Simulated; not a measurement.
# Bulk modulus of cubic silicon carbide (3C-SiC) from 300 to 1200 K by Wachtman's law

## What is wanted

Cubic silicon carbide, the zinc-blende polytype 3C, can be grown as a film on silicon and made into resonators and pressure sensors for hot surroundings. Their design needs the stiffness as a function of temperature, yet hexagonal polytypes are measured more often. This memo condenses a computed series of isothermal bulk moduli into a two-parameter law. It takes from the law the temperature coefficient at 300 K and tests it on the modulus at 1200 K, which was withheld from the fit.

## The model

The free energy is split into a cold part, with zero-point motion, and a thermal vibrational part. In the quasi-harmonic approximation the frequencies depend on volume alone. If they are represented by one characteristic temperature $\theta(V)$, with constant $\gamma=-d\ln\theta/d\ln V$, the pressure is

$$P(V,T)=P_0(V)+\frac{\gamma U(T,V)}{V},$$

where $U$ is the thermal energy of the $N$ atoms in the volume $V$. At zero external pressure the thermal term swells the crystal. Applying $B=-V(\partial P/\partial V)_T$ and keeping first order in the thermal terms gives

$$B_0-B\simeq\frac{\gamma}{V}\left[(B_0'-1-\gamma)\,U+\gamma\,T C_V\right],$$

with $B_0'$ the pressure derivative of the cold modulus and $C_V$ the heat capacity of the same atoms. Anderson's argument replaces the bracket by a multiple of $U$. This is rough, because the ratio of $TC_V$ to $U$ falls with temperature and approaches one only well above $\theta$.

At high temperature $U\to3Nk_B(T-3\theta/8)$, while at low temperature it vanishes fast. Wachtman's form imitates both limits:

$$B=B_0-b_W T e^{-T_0/T}\;\longrightarrow\;B_0+b_WT_0-b_WT .$$

Hence $T_0$ is of the order of $3\theta/8$, with $\theta$ weighted towards the modes that soften $B$. Taking logarithms gives a straight line $Y=a+bX$, where

$$Y=\ln\frac{10^3(B_0-B)}{T},\qquad X=\frac{10^3}{T},\qquad a=\ln(10^3b_W),\qquad b=-\frac{T_0}{10^3},$$

with $B$ in GPa and $T$ in K.

## Data and fit

The moduli are computed with the RPBE density functional. The starting structure came from the Crystallography Open Database.

| quantity | symbol | value | unit | origin |
| --- | --- | --- | --- | --- |
| bulk modulus at zero temperature, zero-point motion included | $B_0$ | 201.34 | GPa | computed [1] |
| withheld temperature | $T^*$ | 1200 | K | setting of the series |
| modulus at 900 K (from the table) | $B_1$ | 192.04 | GPa | computed [1] |
| modulus at 1000 K (from the table) | $B_2$ | 190.59 | GPa | computed [1] |

[1] Computed: unnamed code, DFT RPBE, scalar-relativistic, plane waves, PAW.

Fitted rows; u = X less its mean, w = Y less its mean; the sums of the last two columns are S_xx and S_xy (computed: unnamed code, DFT RPBE, scalar-relativistic, plane waves, PAW):

| T (K) | B (GPa) | X | Y | u | w | u² | u·w |
| --- | --- | --- | --- | --- | --- | --- | --- |
| 700 | 194.89 | 1.429 | 2.221 | 0.2315 | −0.0830 | 0.05359 | −0.019214 |
| 800 | 193.48 | 1.250 | 2.285 | 0.0525 | −0.0190 | 0.00276 | −0.000997 |
| 900 | 192.04 | 1.111 | 2.335 | −0.0865 | 0.0310 | 0.00748 | −0.002682 |
| 1000 | 190.59 | 1.000 | 2.375 | −0.1975 | 0.0710 | 0.03901 | −0.014023 |
| sum |  | 4.790 | 9.216 |  |  | 0.10284 | −0.036916 |
| mean |  | 1.1975 | 2.3040 |  |  |  |  |

The sums and means in the table give the least-squares line:

$$b=\frac{S_{xy}}{S_{xx}}=\frac{-0.036916}{0.10284}=-0.3590,$$

$$a=\bar Y-b\bar X=2.3040+0.3590\times1.1975=2.7339 .$$

Residuals of the line, Y less (intercept + slope × X) (arithmetic):

| X | Y | line | residual |
| --- | --- | --- | --- |
| 1.429 | 2.221 | 2.2209 | 0.0001 |
| 1.250 | 2.285 | 2.2852 | −0.0002 |
| 1.111 | 2.335 | 2.3351 | −0.0001 |
| 1.000 | 2.375 | 2.3749 | 0.0001 |

The root of the summed squared residuals over $n-2=2$ is about $2\times10^{-4}$. That is below the rounding error of $Y$, about 0.3 of its last digit, so $s=3.0\times10^{-4}$ is used instead. The parameters of Wachtman's law are

$$b_W=e^{2.7339}=15.4\ \mathrm{MPa/K},\qquad T_0=-10^3\times(-0.3590)=359\ \mathrm{K}.$$

This $T_0$ corresponds to a $\theta$ of roughly a thousand kelvin, sensible for a stiff crystal of light atoms.

## The coefficient at 300 K

With $e^{-359/300}=0.3022$ and $b_W$ converted to GPa/K,

$$B_{300}=201.34-15.4\times10^{-3}\times300\times0.3022=199.9\ \mathrm{GPa}.$$

Differentiating the law and dividing by the modulus gives

$$\mathrm{TC}_B=-\frac{b_W e^{-T_0/T}(1+T_0/T)}{B_{300}}
=-\frac{0.004654\times(1+359/300)}{199.9}=-51.1\times10^{-6}\ \mathrm{K^{-1}}.$$

This lies well below the fitted range, so it needs a check against the rest of the series.

Further members of the series, neither fitted nor withheld (colder, or next to the withheld row) (computed: unnamed code, DFT RPBE, scalar-relativistic, plane waves, PAW):

| T (K) | B (GPa) |
| --- | --- |
| 100 | 201.31 |
| 200 | 200.92 |
| 300 | 200.05 |
| 400 | 198.91 |
| 500 | 197.63 |
| 600 | 196.28 |
| 1100 | 189.13 |

The law lies 0.1 to 0.2 GPa below the calculated 200.05 GPa at 300 K. This is at least ten times the last printed digit, so the cause is the single exponential, which follows the onset of softening imperfectly. The slope fares better: between 200 and 400 K the series falls by about 2.0 GPa, or roughly 0.010 GPa/K, which agrees with the law to a few per cent.

## The withheld temperature

At 1200 K, $X^*=10^3/1200=0.8333$, and the predicted fall is

$$\Delta B^*=\frac{1200\,\exp(2.7339-0.3590\times0.8333)}{10^3}=13.7\ \mathrm{GPa}.$$

The predicted modulus is therefore $201.34-13.7=187.6$ GPa. The standard error of $Y$ at this point is

$$\sigma_{\rm pred}=3.0\times10^{-4}\sqrt{1+\frac14+\frac{(0.8333-1.1975)^2}{0.10284}}=4.8\times10^{-4},$$

or about 0.05% of the fall. Since $s$ was set by rounding, this is a numerical yardstick and not a probability.

A straight line through the 900 and 1000 K rows serves as a rival:

$$\Delta B^*_{\rm lin}=10.75+\frac{1.45}{100}\times200=13.65\ \mathrm{GPa},$$

which is entered below as 13.6 GPa.

| quantity | estimate | reference | unit | estimate less reference |
| --- | --- | --- | --- | --- |
| fall of the modulus at 1200 K, Wachtman | 13.7 | 13.7 (a) | GPa | 0 (+0.0 %) |
| the same, straight line | 13.6 | 13.7 (a) | GPa | −0.10 (−0.7 %) |
| modulus at 300 K, against measurement (bulk modulus B) | 199.9 | 225 (b) | GPa | −25.1 (−11.2 %) |

(a) Full calculation of the withheld temperature, by the program, DFT RPBE, scalar-relativistic, plane waves, PAW.

(b) Measured: "Thermal Expansion of 3C-SiC Obtained from In-Situ X-ray Diffraction at High Temperature and First-Principal Calculations" (2022, PubMed Central 9505936); quoted earlier experiment; quoted from earlier work; slightly different from the 221 GPa implied by the listed elastic constants.

Wachtman's law agrees with the full calculation to the printed digit. The straight line does practically as well, because its listed miss is within the rounding. The 1200 K test therefore confirms the extrapolation but does not favour the exponential; the advantage of Wachtman's law is that it also bends correctly towards room temperature.

## How far to trust it for the real crystal

The measured 225 GPa is a quoted earlier value, and the elastic constants listed in the same source imply 221 GPa. That spread is much smaller than the 25.1 GPa miss. The miss is already present in the cold modulus, since $B_0$ itself is far below the measurement; neither the fit nor thermal softening can explain it. The likely main cause is RPBE, which tends to make crystals too large and too soft, by an amount that can reach about ten per cent in a bulk modulus. If the measurement was acoustic, it gives the adiabatic modulus, higher by the factor $1+\alpha\gamma T$, with $\alpha$ the volume expansion coefficient. At 300 K this accounts for only about 0.2 per cent.

The adiabatic correction matters more for the temperature coefficient. Its growth with temperature is of order $10^{-5}$ per kelvin, so an acoustic experiment should find a noticeably weaker softening than the isothermal $\mathrm{TC}_B$. Anharmonicity at fixed volume is absent from the model and could change the slope, most of all at the hot end.

For an absolute isothermal estimate at 1200 K, it is better to start from a measured room-temperature isothermal modulus and subtract the computed fall from 300 K, about 12 GPa, than to use 187.6 GPa directly. A resonator needs the modulus of its own mode of vibration. Its frequency coefficient is about half that modulus's coefficient, with a further term from expansion.

Sound velocities of 3C single crystals up to 1200 K would test both the level and the slope. On the computed side, the series should be repeated with a functional that gives a better cell volume, and molecular dynamics would bring in the missing anharmonicity.

## The limiting input

The level of the computed moduli, represented by $B_0$, limits the accuracy. If the functional's error shifts the whole series by a constant, the 1200 K modulus moves by the same amount, while $b_W$ and $T_0$ stay fixed. $\mathrm{TC}_B$ then varies as $1/B$, so a modulus ten per cent higher makes it about a tenth smaller in magnitude. If the error instead multiplies every modulus by a common factor, $b_W$ and the 1200 K modulus scale with that factor, and $T_0$ and $\mathrm{TC}_B$ do not change.

Measured cost of this study's runs, whether or not they are used above (RPBE, SiC, 2 atoms), all on 4 threads of Arm Neoverse V2, shared host:

| run | k-mesh | cutoff | q-mesh | wall time |
| --- | --- | --- | --- | --- |
| cell relaxation | 10×10×10 | 420 eV | – | 2.3 s |
| cell relaxation | 12×12×12 | 420 eV | – | 1 s |
| DFPT phonons and thermal expansion | 12×12×12 | 487.2 eV | 4×4×4 | 5.3 min |
